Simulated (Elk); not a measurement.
**TePb: what the settings do to the optical spectrum**

Aim: to see which settings the spectrum of TePb depends on, and what each costs.

Calculated with Elk 11.2.3 (patched build); DFT, LDA, all-electron APW+lo, Dirac cores, scalar-relativistic bands, independent-particle optical response without local fields.

### 1. The structure

The structure is cubic, space group Fm-3m (No. 225). Conventional cell: a = 6.462 Å, b = 6.462 Å, c = 6.462 Å, α = 90.00°, β = 90.00°, γ = 90.00°. Nearest to Pb lie 6 Te at 3.23 Å. Nearest to Te lie 6 Pb at 3.23 Å. Farther neighbours and most contacts between anions are not listed.

### 2. Ground state

First the ground state: is it a metal or has it a gap?

This step: DFT, LDA, all-electron APW+lo, Dirac cores, scalar-relativistic bands, ground state (Elk 11.2.3 (patched build)).

The input, elk.in:

```
tasks
  0
  120

xctype
  3

nempty
  12

lorbcnd
  .true.

rgkmax
  7.0

swidth
  0.0018375

maxscl
  100

epsengy
  1e-05

sppath
  './'

avec
  0.000000000000 6.105705108666 6.105705108666
  6.105705108666 0.000000000000 6.105705108666
  6.105705108666 6.105705108666 0.000000000000

atoms
  2
  'Pb.in'
  1
  0.000000000000 0.000000000000 0.000000000000   0.000 0.000 0.000
  'Te.in'
  1
  0.500000000000 0.500000000000 0.500000000000   0.000 0.000 0.000

ngridk
  9 9 9
```

The run is started by

```
$ OMP_NUM_THREADS=4 elk
```

Numbers of over 12 decimals in the logs are rounded to 6 here.

The log of the run:

```text
┌─────────────────────────┐
│ Elk code version 11.2.3 │
└─────────────────────────┘

All units are atomic (Hartree, Bohr, etc.)

┌─────────────────────────────────────────────────┐
│ Ground-state run starting from atomic densities │
└─────────────────────────────────────────────────┘

Lattice vectors :
   0.000000000       6.105705109       6.105705109
   6.105705109       0.000000000       6.105705109
   6.105705109       6.105705109       0.000000000

Reciprocal lattice vectors :
 -0.5145339642      0.5145339642      0.5145339642
[...]
species : 1 (Pb)
   atom 1                    :    80.23226213     (  0.1181982837E-02)
  species : 2 (Te)
   atom 1                    :    49.96644123     (  0.4030994238E-03)
 total in muffin-tins        :    130.1987034
 total calculated charge     :    133.9984077
 total charge                :    134.0000000
 error                       :   0.1592338723E-02

┌──────────────────────────────┐
│ Self-consistent loop stopped │
└──────────────────────────────┘

Warning : core states of species 1 leak from the muffin-tin :   0.1181982837E-02

Warning : core states of species 2 leak from the muffin-tin :   0.4030994238E-03

Wrote STATE.OUT
[key lines of the parts left out:]
total energy                :     -27708.715580411
```

Wall time 7.6 s (4 threads of Arm Neoverse V1, shared host); peak memory 0.09 GiB.

Numbers from this step:

```
total energy           : -27709 Ha
Fermi energy           : 4.873 eV
DOS at the Fermi level : 2.34e-4 states/eV/cell
gap on the k-mesh      : 0.8372 eV
direct gap on the mesh : 0.8372 eV
```

There is a gap, 0.84 eV on this mesh (points off the mesh can give less), so no carriers' term is needed.

### 3. Independent particles

With the density converged, the vertical transitions are summed over the zone.

This step: DFT, LDA, all-electron APW+lo, Dirac cores, scalar-relativistic bands, independent-particle optical response without local fields (Elk 11.2.3 (patched build)).

elk.in, as its differences from that of step 2:

```diff
@@ -1,4 +1,6 @@
 tasks
-  0
-  120
+  121
+
+optcomp
+  1 1
 
@@ -17,9 +19,7 @@
 swidth
-  0.0018375
+  0.0055124
 
-maxscl
-  100
-
-epsengy
-  1e-05
+wplot
+  400 100 0
+  0.0 0.58799
```

The run is started by

```
$ OMP_NUM_THREADS=4 elk
```

The log of the run:

```text
┌─────────────────────────────────┐
│ Elk code version 11.2.3 started │
└─────────────────────────────────┘

┌────────────────────┐
│ Current task : 121 │
└────────────────────┘

Info(dielectric):
 dielectric tensor written to EPSILON_ij.OUT
 optical conductivity written to SIGMA_ij.OUT
 for components
  i = 1, j = 1

┌──────────────────┐
│ Elk code stopped │
└──────────────────┘
```

Wall time 1.3 s (4 threads); peak memory 0.04 GiB.

Numbers from this step:

| Quantity | Value |
| --- | --- |
| electronic dielectric constant ε∞, mean over x, y and z (by symmetry where fewer were run) | 30.82 |

Sum at mesh points, not converged in k; values under the direct gap are tails of Lorentzian lines. Im ε, E ∥ x against photon energy; read off at these points:

photon energy (eV), Im ε, E ∥ x and a bar:
```
     0.00        0.0 
     0.50        1.6 #
     1.00        6.6 ###
     1.50       32.6 #############
     1.84       77.0 ##############################
     2.00       58.2 #######################
     2.50       27.1 ###########
     3.00       11.0 ####
     3.50        7.1 ###
     4.00        3.7 #
     4.50        2.8 #
     5.00        2.0 #
     5.50        2.8 #
     6.00        4.1 ##
     6.50        4.1 ##
     7.00        5.0 ##
     7.50        3.1 #
     8.00        2.4 #
     8.50        1.9 #
     9.00        1.9 #
     9.50        1.4 #
    10.00        1.6 #
    10.50        1.1 
    11.00        1.0 
    11.50        0.8 
    12.00        0.8 
    12.50        0.6 
    13.00        0.5 
    13.50        0.5 
    14.00        0.4 
    14.50        0.4 
    15.00        0.4 
    15.50        0.3
```

The Im ε, E ∥ x has its highest peak at 1.84 eV. 

### 4. RPA with local fields

Local fields let the induced charge screen the field inside the cell, which as a rule lowers ε, most along directions where the density is uneven.

This step: DFT, LDA, all-electron APW+lo, Dirac cores, scalar-relativistic bands, RPA, optical limit (Elk 11.2.3 (patched build)).

elk.in, as its differences from that of step 3:

```diff
@@ -1,3 +1,9 @@
 tasks
-  121
+  320
+
+fxctype
+  1
+
+gmaxrf
+  2.0
```

The run is started by

```
$ OMP_NUM_THREADS=4 elk
```

The log of the run:

```text
┌─────────────────────────────────┐
│ Elk code version 11.2.3 started │
└─────────────────────────────────┘

┌────────────────────┐
│ Current task : 320 │
└────────────────────┘

Info(tddftlr):
 Dielectric tensor written to EPSILON_TDDFT_ij.OUT
 Inverse written to EPSINV_TDDFT_ij.OUT
 Macroscopic part written to EPSM_TDDFT_ij.OUT
 for components
  i = 1, j = 1

 Faraday angle parameters Δδ and Δβ written to FARADAY.OUT
 MOKE Kerr angle written to KERR_TDDFT.OUT
 Magnetic linear dichroism (MLD) spectrum written to MLD.OUT

 Note that the q-vector is zero and therefore the head of the
 tensor is a 3 × 3 matrix and the wings are 3 × ngrf matrices

┌──────────────────┐
│ Elk code stopped │
└──────────────────┘
```

It took 3.9 min on 4 threads; peak memory 0.16 GiB; 15 min of CPU time.

This step gave:

* electronic dielectric constant ε∞, mean over x, y and z (by symmetry where fewer were run): 28.51

The runs together. Table of Im ε by photon energy; read off at these points:

| photon energy (eV) | base run | RPA with local fields |
| --- | --- | --- |
| 0.00 | 0 | - |
| 0.50 | 1.58 | 1.44 |
| 1.00 | 6.60 | 5.95 |
| 1.50 | 32.6 | 28.6 |
| 1.84 | 77.0 | 69.5 |
| 2.00 | 58.2 | 54.4 |
| 2.50 | 27.1 | 28.3 |
| 3.00 | 11.0 | 11.2 |
| 3.50 | 7.09 | 7.09 |
| 4.00 | 3.72 | 3.71 |
| 4.50 | 2.83 | 2.82 |
| 5.00 | 2.04 | 1.84 |
| 5.50 | 2.82 | 2.12 |
| 6.00 | 4.12 | 2.86 |
| 6.50 | 4.13 | 2.90 |
| 7.00 | 5.01 | 3.73 |
| 7.50 | 3.13 | 2.95 |
| 8.00 | 2.41 | 2.17 |
| 8.50 | 1.86 | 1.53 |
| 9.00 | 1.92 | 1.46 |
| 9.50 | 1.44 | 0.981 |
| 10.00 | 1.60 | 1.32 |
| 10.50 | 1.08 | 0.977 |
| 11.00 | 1.01 | 1.04 |
| 11.50 | 0.825 | 0.744 |
| 12.00 | 0.774 | 0.676 |
| 12.50 | 0.581 | 0.583 |
| 13.00 | 0.510 | 0.501 |
| 13.50 | 0.543 | 0.543 |
| 14.00 | 0.395 | 0.358 |
| 14.50 | 0.362 | 0.327 |
| 15.00 | 0.399 | 0.332 |
| 15.50 | 0.341 | 0.299 |

ε∞ goes from 30.8 to 28.5, at 27 times the base run's time with the bands' step included (this step alone took 3.9 min, against 1.3 s).

### 5. Bootstrap kernel

A long-range kernel whose strength is iterated with ε.

This step: DFT, LDA, all-electron APW+lo, Dirac cores, scalar-relativistic bands, linear-response TDDFT with the bootstrap kernel, optical limit (Elk 11.2.3 (patched build)).

elk.in, as its differences from that of step 4:

```diff
@@ -4,3 +4,3 @@
 fxctype
-  1
+  210
```

The run is started by

```
$ OMP_NUM_THREADS=4 elk
```

The log of the run:

```text
┌─────────────────────────────────┐
│ Elk code version 11.2.3 started │
└─────────────────────────────────┘

┌────────────────────┐
│ Current task : 320 │
└────────────────────┘

Info(tddftlr):
 Dielectric tensor written to EPSILON_TDDFT_ij.OUT
 Inverse written to EPSINV_TDDFT_ij.OUT
 Macroscopic part written to EPSM_TDDFT_ij.OUT
 for components
  i = 1, j = 1

 Faraday angle parameters Δδ and Δβ written to FARADAY.OUT
 MOKE Kerr angle written to KERR_TDDFT.OUT
 Magnetic linear dichroism (MLD) spectrum written to MLD.OUT

 Note that the q-vector is zero and therefore the head of the
 tensor is a 3 × 3 matrix and the wings are 3 × ngrf matrices

┌──────────────────┐
│ Elk code stopped │
└──────────────────┘
```

Wall time 3.9 min (4 threads); peak memory 0.16 GiB.

Numbers from this step:

| Item | Value |
| --- | --- |
| electronic dielectric constant ε∞, mean over x, y and z (by symmetry where fewer were run) | 29.34 |

The runs together. Im ε against photon energy; read off at these points:

| photon energy (eV) | RPA with local fields | bootstrap kernel |
| --- | --- | --- |
| 0.50 | 1.44 | 1.54 |
| 1.00 | 5.95 | 6.47 |
| 1.50 | 28.6 | 31.6 |
| 1.84 | 69.5 | 71.9 |
| 2.00 | 54.4 | 53.8 |
| 2.50 | 28.3 | 26.9 |
| 3.00 | 11.2 | 10.8 |
| 3.50 | 7.09 | 6.94 |
| 4.00 | 3.71 | 3.66 |
| 4.50 | 2.82 | 2.78 |
| 5.00 | 1.84 | 1.83 |
| 5.50 | 2.12 | 2.12 |
| 6.00 | 2.86 | 2.86 |
| 6.50 | 2.90 | 2.91 |
| 7.00 | 3.73 | 3.73 |
| 7.50 | 2.95 | 2.94 |
| 8.00 | 2.17 | 2.17 |
| 8.50 | 1.53 | 1.53 |
| 9.00 | 1.46 | 1.46 |
| 9.50 | 0.981 | 0.981 |
| 10.00 | 1.32 | 1.32 |
| 10.50 | 0.977 | 0.978 |
| 11.00 | 1.04 | 1.04 |
| 11.50 | 0.744 | 0.745 |
| 12.00 | 0.676 | 0.677 |
| 12.50 | 0.583 | 0.582 |
| 13.00 | 0.501 | 0.501 |
| 13.50 | 0.543 | 0.543 |
| 14.00 | 0.358 | 0.359 |
| 14.50 | 0.327 | 0.328 |
| 15.00 | 0.332 | 0.332 |
| 15.50 | 0.299 | 0.302 |

Against “RPA with local fields”: ε∞ goes from 28.5 to 29.3, at about the same cost with the bands' step included (this step alone took 3.9 min, against 3.9 min).

### 6. Ground state with PBE

The potential changes, so the ground state is converged anew from the last density.

This step: DFT, PBE, all-electron APW+lo, Dirac cores, scalar-relativistic bands, ground state (Elk 11.2.3 (patched build)).

elk.in, as its differences from that of step 5:

```diff
@@ -1,15 +1,7 @@
 tasks
-  320
-
-fxctype
-  210
-
-gmaxrf
-  2.0
-
-optcomp
-  1 1
+  1
+  120
 
 xctype
-  3
+  20
 
@@ -25,7 +17,9 @@
 swidth
-  0.0055124
+  0.0018375
 
-wplot
-  400 100 0
-  0.0 0.58799
+maxscl
+  100
+
+epsengy
+  1e-05
```

The run is started by

```
$ OMP_NUM_THREADS=4 elk
```

The log of the run:

```text
    -34755.389131425
 xc potential                :     -734.38149152162
 exchange                    :     -558.46628221817
 correlation                 :     -7.859638
 electron entropic           :    -0.20958859697218E-06
 total energy                :     -27720.615474294

Density of states at Fermi energy :   0.6325214786E-02
 (states/Hartree/unit cell)

Estimated indirect band gap :   0.3078836349E-01
 from k-point 5 to k-point 5
Estimated direct band gap   :   0.3078836349E-01
 at k-point 5

Charges :
[...]
species : 1 (Pb)
   atom 1                    :    80.21396600     (  0.1173128275E-02)
  species : 2 (Te)
   atom 1                    :    49.96597889     (  0.4007270918E-03)
 total in muffin-tins        :    130.1799449
 total calculated charge     :    133.9984220
 total charge                :    134.0000000
 error                       :   0.1578010752E-02

┌──────────────────────────────┐
│ Self-consistent loop stopped │
└──────────────────────────────┘

Warning : core states of species 1 leak from the muffin-tin :   0.1173128275E-02

Warning : core states of species 2 leak from the muffin-tin :   0.4007270918E-03

Wrote STATE.OUT
[key lines of the parts left out:]
total energy                :     -27725.588123684
```

Run time: 9.8 s. Hardware: 4 threads; peak memory 0.1 GiB.

Numbers from this step:

| Item | Value |
| --- | --- |
| total energy | -27726 Ha |
| Fermi energy | 5.262 eV |
| DOS at the Fermi level | 1.18e-4 states/eV/cell |
| gap on the k-mesh | 0.9017 eV |
| direct gap on the mesh | 0.9017 eV |

With PBE the gap on the mesh is 0.90 eV, against 0.84 eV in the first ground state.

### 7. Functional PBE

The cell stays as it is, so only the potential changes with the functional.

This step: DFT, PBE, all-electron APW+lo, Dirac cores, scalar-relativistic bands, independent-particle optical response without local fields (Elk 11.2.3 (patched build)).

elk.in, as its differences from that of step 6:

```diff
@@ -1,4 +1,6 @@
 tasks
-  1
-  120
+  121
+
+optcomp
+  1 1
 
@@ -17,9 +19,7 @@
 swidth
-  0.0018375
+  0.0055124
 
-maxscl
-  100
-
-epsengy
-  1e-05
+wplot
+  400 100 0
+  0.0 0.58799
```

The run is started by

```
$ OMP_NUM_THREADS=4 elk
```

The log of the run:

```text
┌─────────────────────────────────┐
│ Elk code version 11.2.3 started │
└─────────────────────────────────┘

Info(readinput): the functional depends on the density's gradient
 muffin-tin radial points multiplied by    2.00000
 (not where nrmtscf is given)

┌────────────────────┐
│ Current task : 121 │
└────────────────────┘

Info(dielectric):
 dielectric tensor written to EPSILON_ij.OUT
 optical conductivity written to SIGMA_ij.OUT
 for components
  i = 1, j = 1

┌──────────────────┐
│ Elk code stopped │
└──────────────────┘
```

Wall time 1.5 s (4 threads); peak memory 0.04 GiB.

Numbers from this step:

```
electronic dielectric constant ε∞, mean over x, y and z (by symmetry where fewer were run) : 28.69
```

The runs together. Im ε against photon energy; read off at these points:

| photon energy (eV) | base run | functional PBE |
| --- | --- | --- |
| 0.00 | 0 | 0 |
| 0.50 | 1.58 | 1.32 |
| 1.00 | 6.60 | 5.32 |
| 1.50 | 32.6 | 25.4 |
| 1.84 | 77.0 | 66.2 |
| 1.92 | 68.2 | 71.8 |
| 2.00 | 58.2 | 65.2 |
| 2.50 | 27.1 | 32.3 |
| 3.00 | 11.0 | 11.5 |
| 3.50 | 7.09 | 7.55 |
| 4.00 | 3.72 | 3.87 |
| 4.50 | 2.83 | 3.12 |
| 5.00 | 2.04 | 2.18 |
| 5.50 | 2.82 | 2.91 |
| 6.00 | 4.12 | 4.02 |
| 6.50 | 4.13 | 4.06 |
| 7.00 | 5.01 | 5.04 |
| 7.50 | 3.13 | 3.28 |
| 8.00 | 2.41 | 2.43 |
| 8.50 | 1.86 | 1.84 |
| 9.00 | 1.92 | 1.91 |
| 9.50 | 1.44 | 1.48 |
| 10.00 | 1.60 | 1.59 |
| 10.50 | 1.08 | 1.07 |
| 11.00 | 1.01 | 1.03 |
| 11.50 | 0.825 | 0.813 |
| 12.00 | 0.774 | 0.788 |
| 12.50 | 0.581 | 0.575 |
| 13.00 | 0.510 | 0.490 |
| 13.50 | 0.543 | 0.539 |
| 14.00 | 0.395 | 0.386 |
| 14.50 | 0.362 | 0.362 |
| 15.00 | 0.399 | 0.387 |
| 15.50 | 0.341 | 0.330 |

ε∞ goes from 30.8 to 28.7, at 1.3 times the base run's time with the bands' step included (this step alone took 1.5 s, against 1.3 s).

### 8. Ground state with TB-mBJ

This step: DFT, mBJ, all-electron APW+lo, Dirac cores, scalar-relativistic bands, ground state (Elk 11.2.3 (patched build)).

elk.in, as its differences from that of step 7:

```diff
@@ -1,9 +1,10 @@
 tasks
-  121
-
-optcomp
-  1 1
+  1
+  120
 
 xctype
-  20
+  100 208 12
+
+metagga
+  .true.
 
@@ -19,7 +20,9 @@
 swidth
-  0.0055124
+  0.0018375
 
-wplot
-  400 100 0
-  0.0 0.58799
+maxscl
+  100
+
+epsengy
+  1e-05
```

The run is started by

```
$ OMP_NUM_THREADS=4 elk
```

The log of the run:

```text
ation                 :      0.000000
 electron entropic           :    -0.10856300062170E-06
 total energy                :     -27145.850720177

Density of states at Fermi energy :   0.3089995445E-02
 (states/Hartree/unit cell)

Estimated indirect band gap :   0.3326456054E-01
 from k-point 5 to k-point 5
Estimated direct band gap   :   0.3326456054E-01
 at k-point 5

Charges :
 core                        :    104.0000000
 valence                     :    30.00000000
 interstitial                :    3.819271727
[...]
species : 2 (Te)
   atom 1                    :    50.04044592     (  0.3843599521E-03)
 total in muffin-tins        :    130.2140985
 total calculated charge     :    133.9984980
 total charge                :    134.0000000
 error                       :   0.1501990983E-02

Tran-Blaha '09 constant c :    1.203993394

┌──────────────────────────────┐
│ Self-consistent loop stopped │
└──────────────────────────────┘

Warning : core states of species 1 leak from the muffin-tin :   0.1126191473E-02

Warning : core states of species 2 leak from the muffin-tin :   0.3843599521E-03

Wrote STATE.OUT
[key lines of the parts left out:]
total energy                :     -27158.694702550
```

It took 58 s on 4 threads; peak memory 0.22 GiB.

Read-outs, printed or worked out from the files:

```
Fermi energy           : 5.670 eV
DOS at the Fermi level : 2.76e-6 states/eV/cell
gap on the k-mesh      : 1.272 eV
direct gap on the mesh : 1.272 eV
```

With TB-mBJ the gap on the mesh is 1.27 eV, against 0.84 eV in the first ground state.

### 9. Functional TB-mBJ

The TB-mBJ potential is a meta-GGA potential fitted to gaps; it has no energy functional, so it serves for bands and spectra only.

This step: DFT, mBJ, all-electron APW+lo, Dirac cores, scalar-relativistic bands, independent-particle optical response without local fields (Elk 11.2.3 (patched build)).

elk.in, as its differences from that of step 8:

```diff
@@ -1,4 +1,6 @@
 tasks
-  1
-  120
+  121
+
+optcomp
+  1 1
 
@@ -20,9 +22,7 @@
 swidth
-  0.0018375
+  0.0055124
 
-maxscl
-  100
-
-epsengy
-  1e-05
+wplot
+  400 100 0
+  0.0 0.58799
```

The run is started by

```
$ OMP_NUM_THREADS=4 elk
```

The log of the run:

```text
┌─────────────────────────────────┐
│ Elk code version 11.2.3 started │
└─────────────────────────────────┘

Info(readinput): parameters set by metagga option
 lmaxi : 2
 gmaxvr :    16.00000000
 nrmtscf :    3.000000000
 msmgmt : 4
 epspot :    1000000.000
 epsengy :   0.1000000000E-05
 rminall :   0.1000000000E-04

┌────────────────────┐
│ Current task : 121 │
└────────────────────┘

Info(dielectric):
 dielectric tensor written to EPSILON_ij.OUT
 optical conductivity written to SIGMA_ij.OUT
 for components
  i = 1, j = 1

┌──────────────────┐
│ Elk code stopped │
└──────────────────┘
```

Run time: 1.7 s. Hardware: 4 threads; peak memory 0.07 GiB.

This step gave:

```
electronic dielectric constant ε∞, mean over x, y and z (by symmetry where fewer were run) : 20.72
```

TB-mBJ gaps from this build of Elk lie 0.1 to 0.25 eV off published all-electron values in test cases.

The runs together. Table of Im ε by photon energy; read off at these points:

| photon energy (eV) | base run | functional TB-mBJ |
| --- | --- | --- |
| 0.00 | 0 | 0 |
| 0.50 | 1.58 | 0.589 |
| 1.00 | 6.60 | 1.85 |
| 1.50 | 32.6 | 9.68 |
| 1.84 | 77.0 | 20.8 |
| 2.00 | 58.2 | 26.6 |
| 2.28 | 45.9 | 53.8 |
| 2.50 | 27.1 | 43.6 |
| 3.00 | 11.0 | 22.3 |
| 3.50 | 7.09 | 9.98 |
| 4.00 | 3.72 | 6.71 |
| 4.50 | 2.83 | 3.98 |
| 5.00 | 2.04 | 2.42 |
| 5.50 | 2.82 | 2.67 |
| 6.00 | 4.12 | 3.61 |
| 6.50 | 4.13 | 4.61 |
| 7.00 | 5.01 | 5.05 |
| 7.50 | 3.13 | 4.51 |
| 8.00 | 2.41 | 2.36 |
| 8.50 | 1.86 | 2.07 |
| 9.00 | 1.92 | 2.24 |
| 9.50 | 1.44 | 1.75 |
| 10.00 | 1.60 | 2.06 |
| 10.50 | 1.08 | 1.33 |
| 11.00 | 1.01 | 1.33 |
| 11.50 | 0.825 | 0.801 |
| 12.00 | 0.774 | 0.869 |
| 12.50 | 0.581 | 0.688 |
| 13.00 | 0.510 | 0.560 |
| 13.50 | 0.543 | 0.548 |
| 14.00 | 0.395 | 0.369 |
| 14.50 | 0.362 | 0.406 |
| 15.00 | 0.399 | 0.342 |
| 15.50 | 0.341 | 0.366 |

ε∞ goes from 30.8 to 20.7, at 6.7 times the base run's time with the bands' step included (this step alone took 1.7 s, against 1.3 s).

(Part 1 of 2 ends here.)

[Machine, clock and banner lines and Python warnings are left out of the logs.]

[Logs are printed without paths, hosts, clocks, repeated set-up lines and the standing remarks that a program may print on its own settings, such as how far it seeks lower states.]

[Hosts, paths, dates, database ids (printed as entryN), source tags and the programs' standing remarks are cut or masked in the printed files.]
